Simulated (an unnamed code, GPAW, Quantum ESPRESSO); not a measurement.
# Simulated XPS, UPS and emission spectra of Li2O, part 8 of 9

Wanted: projected DOS of Li2O, weighted into photoemission and X-ray emission spectra, at several levels of theory.

unnamed code, Quantum ESPRESSO 7.5 and GPAW 26.7.0; DFT, PBE, plane-wave PAW, default files, scalar-relativistic (the session's first sound run).

So far. Step 6 (The same cell in Quantum ESPRESSO): At this level the gap is 5.01 eV on the k-mesh of the self-consistent run, which can miss the band edges. Step 9 (Quantum ESPRESSO: bands): The path shows an indirect gap of 5.01 eV (valence top at Γ, conduction bottom at X). The least direct gap is 5.33 eV.

### Step 11. GPAW with atomic orbitals

This step: DFT, PBE, PAW datasets of GPAW, numerical atomic orbitals (LCAO), scalar-relativistic (GPAW 26.7.0).

An atomic-orbital basis pays off in large cells; this run shows what it costs in accuracy.

run.py

```python
import json
import numpy as np
from ase import Atoms
from ase.parallel import paropen
from gpaw import GPAW, PW, FermiDirac, Mixer, MixerDif, setup_paths

atoms = Atoms(['O', 'Li', 'Li'],
              cell=[[0.0, 2.305, 2.305], [2.305, 0.0, 2.305], [2.305, 2.305, 0.0]],
              scaled_positions=[[0.0, 0.0, 0.0], [0.75, 0.75, 0.75], [0.25, 0.25, 0.25]],
              pbc=(True, True, True))
params = dict(mode='lcao',
              xc='PBE',
              kpts={'size': (10, 10, 10), 'gamma': True},
              occupations=FermiDirac(0.02),
              nbands=-10,
              maxiter=200,
              txt='gs.txt',
              basis='dzp',
              h=0.2)
atoms.calc = calc = GPAW(**params)
atoms.get_potential_energy()
ef = calc.get_fermi_level()
nk, ns = len(calc.get_ibz_k_points()), calc.get_number_of_spins()
out = dict(free=atoms.get_potential_energy(force_consistent=True), ef=ef, nel=calc.get_number_of_electrons(), cell=atoms.cell[:], frac=atoms.get_scaled_positions(wrap=False),
           eig=[[calc.get_eigenvalues(k, s) for k in range(nk)] for s in range(ns)], forces=atoms.get_forces(apply_constraint=False))
dense = calc.fixed_density(kpts={'size': (14, 14, 14), 'gamma': True}, txt='dos.txt')
out['eig_dense'] = [[dense.get_eigenvalues(k, s) for k in range(len(dense.get_ibz_k_points()))] for s in range(ns)]
dos = dense.dos(shift_fermi_level=False)
e = ef + np.arange(-28, 12, 0.05)
out['e'], out['dos'] = e - ef, dos.raw_dos(e, width=0.1)
kpts = [[0.0, 0.0, 0.0], [0.033333, 0.0, 0.033333], [0.066667, 0.0, 0.066667], [0.1, 0.0, 0.1], ..., [0.5, 0.0, 0.5]]  # list cut here
bands = calc.fixed_density(kpts=kpts, symmetry='off', txt='bands.txt')
out['band_e'] = [[bands.get_eigenvalues(k, s) for k in range(len(kpts))] for s in range(ns)]
with paropen('out.json', 'w') as f:
    json.dump(out, f, default=lambda a: a.tolist())
```

The run is started by

```bash
$ OMP_NUM_THREADS=1 mpirun -n 4 gpaw python run.py > run.log
```

What it wrote:

```text
__  _  _
 | _ |_)|_||  |
 |__||  | ||/\| - 26.7.0

units:  Angstrom and eV
cores:  4
OpenMP: True

Versions:

Paths:

Git-hashes:

OMP_NUM_THREADS: 1

Environment variables:
  GPAW_CPUPY:          False
  GPAW_DEBUG:          False
  GPAW_MPI_BACKEND:    cgpaw
  GPAW_MPI_OPTIONS:    None
  GPAW_NO_C_EXTENSION: False
  GPAW_NO_GPU_MPI:     False
  GPAW_TRACE:          False
  GPAW_USE_GPUS:       False

Input parameters:
  mode=LCAO(),
  basis={'default': 'dzp'},
  h=0.2,
  kpts=MonkhorstPack(size=(10, 10, 10), gamma=True),
  maxiter=200,
  nbands=-10,
  occupations=Occupations(name='fermi-dirac', width=0.02, fixmagmom=False),
  xc=XC(name='PBE')

                  Li

           Li

       O

Atoms  # Å, Bohr magnetons
|   | symbol |        x |        y |        z |    initial magnetic moments |
|---|--------|----------|----------|----------|-----------------------------|
| 0 |      O | 0.000000 | 0.000000 | 0.000000 | ( 0.0000,  0.0000,  0.0000) |
| 1 |     Li | 3.457500 | 3.457500 | 3.457500 | ( 0.0000,  0.0000,  0.0000) |
| 2 |     Li | 1.152500 | 1.152500 | 1.152500 | ( 0.0000,  0.0000,  0.0000) |

Unit cell  # Å
| periodic |        x |        y |        z |  lengths |    angles |
|----------|----------|----------|----------|----------|-----------|
|      yes | 0.000000 | 2.305000 | 2.305000 | 3.259762 | 60.000000 |
|      yes | 2.305000 | 0.000000 | 2.305000 | 3.259762 | 60.000000 |
|      yes | 2.305000 | 2.305000 | 0.000000 | 3.259762 | 60.000000 |

Number of symmetries: 48
Symmetry operations  # r_c * U_cc + t_c -> r_c
|    | kind |            matrix            |
|----|------|------------------------------|
|  0 |  σ   |  1, 0, 0,  1, 0,-1,  1,-1, 0 |
|  1 |  C2  |  1, 0, 0,  1,-1, 0,  1, 0,-1 |
|  2 |  E   |  1, 0, 0,  0, 1, 0,  0, 0, 1 |
|  3 |  σ   |  1, 0, 0,  0, 0, 1,  0, 1, 0 |
|  4 |  C4  |  1, 0,-1,  1, 0, 0,  1,-1, 0 |
|  5 |  S6  |  1, 0,-1,  1,-1, 0,  1, 0, 0 |
|  6 |  σ   |  1, 0,-1,  0, 1,-1,  0, 0,-1 |
|  7 |  C3  |  1, 0,-1,  0, 0,-1,  0, 1,-1 |
|  8 |  S6  |  1,-1, 0,  1, 0, 0,  1, 0,-1 |
|  9 |  C4  |  1,-1, 0,  1, 0,-1,  1, 0, 0 |
| 10 |  C3  |  1,-1, 0,  0,-1, 1,  0,-1, 0 |
| 11 |  σ   |  1,-1, 0,  0,-1, 0,  0,-1, 1 |
| 12 |  σ   |  0, 1, 0,  1, 0, 0,  0, 0, 1 |
| 13 |  C4  |  0, 1, 0,  0, 1,-1, -1, 1, 0 |
| 14 |  C3  |  0, 1, 0,  0, 0, 1,  1, 0, 0 |
| 15 |  S6  |  0, 1, 0, -1, 1, 0,  0, 1,-1 |
| 16 |  C2  |  0, 1,-1,  1, 0,-1,  0, 0,-1 |
| 17 |  σ   |  0, 1,-1,  0, 1, 0, -1, 1, 0 |
| 18 |  S4  |  0, 1,-1,  0, 0,-1,  1, 0,-1 |
| 19 |  C4  |  0, 1,-1, -1, 1, 0,  0, 1, 0 |
| 20 |  C3  |  0, 0, 1,  1, 0, 0,  0, 1, 0 |
| 21 |  σ   |  0, 0, 1,  0, 1, 0,  1, 0, 0 |
| 22 |  S6  |  0, 0, 1,  0,-1, 1, -1, 0, 1 |
| 23 |  C4  |  0, 0, 1, -1, 0, 1,  0,-1, 1 |
| 24 |  S4  |  0, 0,-1,  1, 0,-1,  0, 1,-1 |
| 25 |  C3  |  0, 0,-1,  0, 1,-1,  1, 0,-1 |
| 26 |  C2  |  0, 0,-1,  0,-1, 0, -1, 0, 0 |
| 27 |  S6  |  0, 0,-1, -1, 0, 0,  0,-1, 0 |
| 28 |  S4  |  0,-1, 1,  1,-1, 0,  0,-1, 0 |
| 29 |  C4  |  0,-1, 1,  0, 0, 1, -1, 0, 1 |
| 30 |  C2  |  0,-1, 1,  0,-1, 0,  1,-1, 0 |
| 31 |  σ   |  0,-1, 1, -1, 0, 1,  0, 0, 1 |
| 32 |  C3  |  0,-1, 0,  1,-1, 0,  0,-1, 1 |
| 33 |  S6  |  0,-1, 0,  0, 0,-1, -1, 0, 0 |
| 34 |  S4  |  0,-1, 0,  0,-1, 1,  1,-1, 0 |
| 35 |  C2  |  0,-1, 0, -1, 0, 0,  0, 0,-1 |
| 36 |  C2  | -1, 1, 0,  0, 1, 0,  0, 1,-1 |
| 37 |  S6  | -1, 1, 0,  0, 1,-1,  0, 1, 0 |
| 38 |  S4  | -1, 1, 0, -1, 0, 1, -1, 0, 0 |
| 39 |  C3  | -1, 1, 0, -1, 0, 0, -1, 0, 1 |
| 40 |  S6  | -1, 0, 1,  0, 0, 1,  0,-1, 1 |
| 41 |  C2  | -1, 0, 1,  0,-1, 1,  0, 0, 1 |
| 42 |  C3  | -1, 0, 1, -1, 1, 0, -1, 0, 0 |
| 43 |  S4  | -1, 0, 1, -1, 0, 0, -1, 1, 0 |
| 44 |  C2  | -1, 0, 0,  0, 0,-1,  0,-1, 0 |
| 45 |  i   | -1, 0, 0,  0,-1, 0,  0, 0,-1 |
| 46 |  σ   | -1, 0, 0, -1, 1, 0, -1, 0, 1 |
| 47 |  C2  | -1, 0, 0, -1, 0, 1, -1, 1, 0 |

BZ-sampling:
  Number of BZ points: 1000
  Number of IBZ points: 47

  Monkhorst-Pack size: [10, 10, 10]
  Monkhorst-Pack shift: [0.05, 0.05, 0.05]

K-points  # in reciprocal-cell coordinates
|     |                                coordinates |     weight |
|-----|--------------------------------------------|------------|
|   0 | (  0.00000000,   0.00000000,   0.00000000) | 0.00100000 |
|   1 | (  0.10000000,   0.10000000,   0.00000000) | 0.00600000 |
|   2 | (  0.10000000,   0.10000000,   0.10000000) | 0.00800000 |
|   3 | (  0.20000000,   0.10000000,   0.10000000) | 0.01200000 |
|   4 | (  0.20000000,   0.20000000,   0.00000000) | 0.00600000 |
|   5 | (  0.20000000,   0.20000000,   0.10000000) | 0.02400000 |
|   6 | (  0.20000000,   0.20000000,   0.20000000) | 0.00800000 |
|   7 | (  0.30000000,   0.20000000,   0.10000000) | 0.02400000 |
|   8 | (  0.30000000,   0.20000000,   0.20000000) | 0.02400000 |
|   9 | (  0.30000000,   0.30000000,   0.00000000) | 0.00600000 |
| ... |                                            |            |
|  46 | (  0.50000000,   0.50000000,   0.50000000) | 0.00400000 |

basis functions: 23
Spin-components: 1 (collinear spins)
Bands:           14
Projectors:      11
Spin-degeneracy: 2
Datatype:        <class 'complex'>

  Storage: CPU
  Wave functions: 242_144 bytes (60_536 per core)

Parallelization:
  kpt:    4
  domain: 1
  band:   1

Density:
  Valence electrons: 8.0
  Components: 1
  Grid points: [12 12 12]
  Charge: 0.0  # |e|

Potential:
  Grid points: [12 12 12]

species:
  O:
    name:    Oxygen
    Z:       8.0
    valence: 6
    core:    2
    charge:  0.0  # [|e|]
    file:    O.PBE.gz
    compensation charges:
      type: gauss
      rc: 0.21  # [Å]
      lmax: 2
    cutoffs:
      filter: 1.17  # [Å]
      core: 0.83  # [Å]
    projectors
    | kind |    occ | energy [eV] | rcut [Å] |
    |------|--------|-------------|----------|
    |   2s |  2.000 |     -23.961 |    0.688 |
    |   2p |  4.000 |      -9.029 |    0.598 |
    |    s |        |       3.251 |    0.688 |
    |    p |        |      18.182 |    0.598 |
    |    d |        |       0.000 |    0.619 |

    LCAO basis set for O:
      Name: dzp
      File: O.dzp.basis.gz
      Number of radial functions: 5
      Number of spherical harmonics: 13
        l=0, rc=4.3438 Bohr: 2s-sz confined orbital
        l=1, rc=5.3906 Bohr: 2p-sz confined orbital
        l=0, rc=2.2969 Bohr: 2s-dz split-valence wave
        l=1, rc=2.8906 Bohr: 2p-dz split-valence wave
        l=2, rc=5.3906 Bohr: d-type Gaussian polarization
      Number of RI-basis functions 0

  Li:
    name:    Lithium
    Z:       3.0
    valence: 1
    core:    2
    charge:  0.0  # [|e|]
    file:    Li.PBE.gz
    compensation charges:
      type: gauss
      rc: 0.33  # [Å]
[...]
| 26 |  C2  |  0, 0,-1,  0,-1, 0, -1, 0, 0 |
| 27 |  S6  |  0, 0,-1, -1, 0, 0,  0,-1, 0 |
| 28 |  S4  |  0,-1, 1,  1,-1, 0,  0,-1, 0 |
| 29 |  C4  |  0,-1, 1,  0, 0, 1, -1, 0, 1 |
| 30 |  C2  |  0,-1, 1,  0,-1, 0,  1,-1, 0 |
| 31 |  σ   |  0,-1, 1, -1, 0, 1,  0, 0, 1 |
| 32 |  C3  |  0,-1, 0,  1,-1, 0,  0,-1, 1 |
| 33 |  S6  |  0,-1, 0,  0, 0,-1, -1, 0, 0 |
| 34 |  S4  |  0,-1, 0,  0,-1, 1,  1,-1, 0 |
| 35 |  C2  |  0,-1, 0, -1, 0, 0,  0, 0,-1 |
| 36 |  C2  | -1, 1, 0,  0, 1, 0,  0, 1,-1 |
| 37 |  S6  | -1, 1, 0,  0, 1,-1,  0, 1, 0 |
| 38 |  S4  | -1, 1, 0, -1, 0, 1, -1, 0, 0 |
| 39 |  C3  | -1, 1, 0, -1, 0, 0, -1, 0, 1 |
| 40 |  S6  | -1, 0, 1,  0, 0, 1,  0,-1, 1 |
| 41 |  C2  | -1, 0, 1,  0,-1, 1,  0, 0, 1 |
| 42 |  C3  | -1, 0, 1, -1, 1, 0, -1, 0, 0 |
| 43 |  S4  | -1, 0, 1, -1, 0, 0, -1, 1, 0 |
| 44 |  C2  | -1, 0, 0,  0, 0,-1,  0,-1, 0 |
| 45 |  i   | -1, 0, 0,  0,-1, 0,  0, 0,-1 |
| 46 |  σ   | -1, 0, 0, -1, 1, 0, -1, 0, 1 |
| 47 |  C2  | -1, 0, 0, -1, 0, 1, -1, 1, 0 |

BZ-sampling:
  Number of BZ points: 1000
  Number of IBZ points: 47

  Monkhorst-Pack size: [10, 10, 10]
  Monkhorst-Pack shift: [0.05, 0.05, 0.05]

K-points  # in reciprocal-cell coordinates
|     |                                coordinates |     weight |
|-----|--------------------------------------------|------------|
|   0 | (  0.00000000,   0.00000000,   0.00000000) | 0.00100000 |
|   1 | (  0.10000000,   0.10000000,   0.00000000) | 0.00600000 |
|   2 | (  0.10000000,   0.10000000,   0.10000000) | 0.00800000 |
|   3 | (  0.20000000,   0.10000000,   0.10000000) | 0.01200000 |
|   4 | (  0.20000000,   0.20000000,   0.00000000) | 0.00600000 |
|   5 | (  0.20000000,   0.20000000,   0.10000000) | 0.02400000 |
|   6 | (  0.20000000,   0.20000000,   0.20000000) | 0.00800000 |
|   7 | (  0.30000000,   0.20000000,   0.10000000) | 0.02400000 |
|   8 | (  0.30000000,   0.20000000,   0.20000000) | 0.02400000 |
|   9 | (  0.30000000,   0.30000000,   0.00000000) | 0.00600000 |
| ... |                                            |            |
|  46 | (  0.50000000,   0.50000000,   0.50000000) | 0.00400000 |

basis functions: 23
Spin-components: 1 (collinear spins)
Bands:           14
Projectors:      11
Spin-degeneracy: 2
Datatype:        <class 'complex'>

  Storage: CPU
  Wave functions: 242_144 bytes (60_536 per core)

Parallelization:
  kpt:    4
  domain: 1
  band:   1

Density:
  Valence electrons: 8.0
  Components: 1
  Grid points: [12 12 12]
  Charge: 0.0  # |e|

Potential:
  Grid points: [12 12 12]

species:
  O:
    name:    Oxygen
    Z:       8.0
    valence: 6
    core:    2
    charge:  0.0  # [|e|]
    file:    O.PBE.gz
    compensation charges:
      type: gauss
      rc: 0.21  # [Å]
      lmax: 2
    cutoffs:
      filter: 1.17  # [Å]
      core: 0.83  # [Å]
    projectors
    | kind |    occ | energy [eV] | rcut [Å] |
    |------|--------|-------------|----------|
    |   2s |  2.000 |     -23.961 |    0.688 |
    |   2p |  4.000 |      -9.029 |    0.598 |
    |    s |        |       3.251 |    0.688 |
    |    p |        |      18.182 |    0.598 |
    |    d |        |       0.000 |    0.619 |

    LCAO basis set for O:
      Name: dzp
      File: O.dzp.basis.gz
      Number of radial functions: 5
      Number of spherical harmonics: 13
        l=0, rc=4.3438 Bohr: 2s-sz confined orbital
        l=1, rc=5.3906 Bohr: 2p-sz confined orbital
        l=0, rc=2.2969 Bohr: 2s-dz split-valence wave
        l=1, rc=2.8906 Bohr: 2p-dz split-valence wave
        l=2, rc=5.3906 Bohr: d-type Gaussian polarization
      Number of RI-basis functions 0

  Li:
    name:    Lithium
    Z:       3.0
    valence: 1
    core:    2
    charge:  0.0  # [|e|]
    file:    Li.PBE.gz
    compensation charges:
      type: gauss
      rc: 0.33  # [Å]
      lmax: 2
    cutoffs:
      filter: 1.91  # [Å]
      core: 2.55  # [Å]
    projectors
    | kind |    occ | energy [eV] | rcut [Å] |
    |------|--------|-------------|----------|
    |   2s |  1.000 |      -2.874 |    1.058 |
    |   2p |  0.000 |      -1.090 |    1.058 |
    |    s |        |      24.337 |    1.058 |

    LCAO basis set for Li:
      Name: dzp
      File: Li.dzp.basis.gz
      Number of radial functions: 3
      Number of spherical harmonics: 5
        l=0, rc=10.8906 Bohr: 2s-sz confined orbital
        l=0, rc=6.6719 Bohr: 2s-dz split-valence wave
        l=1, rc=10.8906 Bohr: p-type Gaussian polarization
      Number of RI-basis functions 0

Reference energy: -2446.427942  # eV

eigensolver:
  <gpaw.new.lcao.eigensolver.LCAOEigensolver object at 0x427ca5ee15b0>
density mixing:
  MSR1-Mixer
  Pratt-step length: 0.05
  Maximum mixing coefficient: 0.75
  Old densities: 10
  SVD Regularization: 0.005
  Good broyden scale: 1.0
  Trust region scale: 1.0
  Backstep threshold: 4.0
  History deletion threshold: 6.0
  Fourier metric: weight=20.0, sigma=0.015

occupation numbers:
  Fermi-Dirac:
    width: 0.0200  # eV

FastPoissonSolver using
    Stencil: 12*3+1=37 point O(h^6) finite-difference Laplacian
    FFT axes: [np.int64(0), np.int64(1), np.int64(2)]
    FST axes: []

xc functional:
  name: PBE with 2 nearest neighbor stencil
interpolation: tri-quintic # 5. degree polynomial

convergence criteria:
- Maximum [total energy] change in last 3 cyles: 0.0005 eV / valence electron
- Maximum integral of absolute [dens]ity change: 0.0001 electrons / valence electron
- Maximum integral of absolute [eigenst]ate change: 4e-08 eV^2 / valence electron
maximum number of iterations: 200

SCF iterations
|iter     |      energy | eigst |  dens |
|---------|-------------|-------|-------|
|iter:   1|  -13.903901 |      c|       |
|iter:   2|  -13.661467 |      c| -0.75 |
|iter:   3|  -12.995985 |      c| -0.80 |
|iter:   4|  -12.992235 |      c| -1.28 |
|iter:   5|  -12.997343 |      c| -1.54 |
|iter:   6|  -12.997334 |      c| -3.23 |
|iter:   7|  -12.997335c|      c| -3.98 |
|iter:   8|  -12.997335c|      c| -4.74c|

Converged in 8 steps
Energy contributions relative to reference atoms: (reference = -2446.427942)

Energy contributions:
  Kinetic:          16.392772
  Coulomb:         -14.454962
  Zero:              1.184200
  External:          0.000000
  Xc:              -16.119345
  Entropy:          -0.000000
  Spinorbit:         0.000000
  ----------------------------
  Free energy:     -12.997335
  Extrapolated:    -12.997335

dipole moment: (-12.955148, -12.955148, -12.955148)  # |e|*Ang

Fermi level: 2.597
Eigenvalues  # (at kpt = [0.000, 0.000, 0.000])
| band index |      eig [eV] | occ [0-2] |
|------------|---------------|-----------|
|          0 |       -14.134 |     2.000 |
|          1 |         1.441 |     2.000 |
|          2 |         1.441 |     2.000 |
|          3 |         1.481 |     2.000 |
|          4 |         6.696 |     0.000 |
|          5 |        13.600 |     0.000 |
|          6 |        13.602 |     0.000 |
|          7 |        13.602 |     0.000 |
|          8 |        20.825 |     0.000 |
|          9 |        20.827 |     0.000 |
|         10 |        20.827 |     0.000 |
|         11 |        31.666 |     0.000 |
|        ... |               |           |
|         13 |        31.749 |     0.000 |

Gap: 5.215 eV
Transition (v -> c):
  (s=0, k=0, n=3, [0.00, 0.00, 0.00]) -> (s=0, k=0, n=4, [0.00, 0.00, 0.00])
No difference between direct/indirect transitions

Forces  # eV/Ang
|        x |        y |        z |
|----------|----------|----------|
| -0.00000 |  0.00000 |  0.00000 |  # O    0
|  0.00000 | -0.00000 | -0.00000 |  # Li   1
|  0.00000 |  0.00000 |  0.00000 |  # Li   2


Max RSS: 187.848  # MiB
```

Hardware: 4 MPI ranks of Arm Neoverse N1, shared host.

This step gave:

```
free energy                  : -13.00 eV
Fermi energy                 : 2.597 eV
gap on the path              : 5.215 eV
least direct gap on the path : 5.215 eV
gap from the DOS mesh        : 5.215 eV
```

The electronic bands at the labelled points (eV, zero at the valence-band maximum; v1 is the highest filled band, c1 the lowest empty one):

| point | v3 | v2 | v1 | c1 |
| --- | --- | --- | --- | --- |
| Γ | -0.04 | -0.04 | 0.00 | 5.21 |
| 0.53 of the way | -1.19 | -0.86 | -0.84 | 6.18 |
| X | -1.65 | -1.45 | -1.43 | 5.56 |
| 0.47 of the way | -1.65 | -1.61 | -1.38 | 5.89 |
| U | -2.08 | -1.58 | -1.14 | 6.89 |
| jump to K | -2.08 | -1.58 | -1.14 | 6.89 |
| 0.47 of the way | -1.88 | -0.91 | -0.32 | 7.37 |
| Γ | -0.04 | -0.04 | 0.00 | 5.21 |
| 0.47 of the way | -1.45 | -0.26 | -0.26 | 6.52 |
| L | -2.85 | -0.49 | -0.49 | 9.43 |
| 0.53 of the way | -2.47 | -1.11 | -0.91 | 8.12 |
| W | -1.88 | -1.56 | -1.54 | 7.55 |
| 0.47 of the way | -1.70 | -1.62 | -1.47 | 6.41 |
| X | -1.65 | -1.45 | -1.43 | 5.56 |

The electronic bands as a text plot (rows in eV):

```
    9.2 |                                        +++
    8.7 |                                       +   ++
    8.2 |                   +++                +      ++
    7.6 |                  +   +              +         ++++
    7.1 |                 +     +            +              +
    6.6 |                +       +          +                +
    6.1 |    ++++++    ++         ++      ++                  +
    5.6 | +++      ++++             ++  ++                     ++
    5.1 |+                            ++
    4.6 |
    4.1 |
    3.5 |
    3.0 |
    2.5 |
    2.0 |
    1.5 |
    1.0 |
    0.5 |
    0.0 |****                    ************
   -0.5 |  ****             *********    *   *********
   -1.1 |     *****     **** **** *       **         ****
   -1.6 |       *************    *          *           *********
   -2.1 |                ********            **         ****
   -2.6 |                                      *********
         Γ           X  U|K            Γ         L        W     X
```

The DOS has structure finer than the step of the table below, so its rows give means over 0.5 eV, whole bins alone (the curve runs from -16.8 to 7.92 eV). Peaks (eV: height): -15.38: 7.51, -1.28: 3.53, 7.82: 1.17.

DOS against E, zero at the valence-band maximum; means over each step:

| E (eV) | DOS (states/eV/cell) |
| --- | --- |
| -16.5 | 0 |
| -16.0 | 0.00506 |
| -15.5 | 3.29 |
| -15.0 | 0.708 |
| -14.5 | 0 |
| -14.0 | 0 |
| -13.5 | 0 |
| -13.0 | 0 |
| -12.5 | 0 |
| -12.0 | 0 |
| -11.5 | 0 |
| -11.0 | 0 |
| -10.5 | 0 |
| -10.0 | 0 |
| -9.5 | 0 |
| -9.0 | 0 |
| -8.5 | 0 |
| -8.0 | 0 |
| -7.5 | 0 |
| -7.0 | 0 |
| -6.5 | 0 |
| -6.0 | 0 |
| -5.5 | 0 |
| -5.0 | 0 |
| -4.5 | 0 |
| -4.0 | 0 |
| -3.5 | 0 |
| -3.0 | 0.0866 |
| -2.5 | 1.27 |
| -2.0 | 1.67 |
| -1.5 | 2.50 |
| -1.0 | 3.36 |
| -0.5 | 2.67 |
| 0.0 | 0.453 |
| 0.5 | 0 |
| 1.0 | 0 |
| 1.5 | 0 |
| 2.0 | 0 |
| 2.5 | 0 |
| 3.0 | 0 |
| 3.5 | 0 |
| 4.0 | 0 |
| 4.5 | 0 |
| 5.0 | 0.00258 |
| 5.5 | 0.122 |
| 6.0 | 0.427 |
| 6.5 | 0.683 |
| 7.0 | 0.699 |
| 7.5 | 0.815 |

(Continued in part 9 of 9.)

[Logs are printed without paths, hosts, clocks, repeated set-up lines and the standing remarks that a program may print on its own settings, such as how far it seeks lower states.]

[Hosts, paths, dates, database ids (printed as entryN), source tags and the programs' standing remarks are cut or masked in the printed files.]

[Maps of the electrostatic potential energy from the unnamed code leave out the sawtooth potential of an applied field or a dipole correction, so their vacuum need not be flat; work functions include it.]

[Peak lists hold at most the 14 tallest peaks of each spectrum; further lines can be left out.]
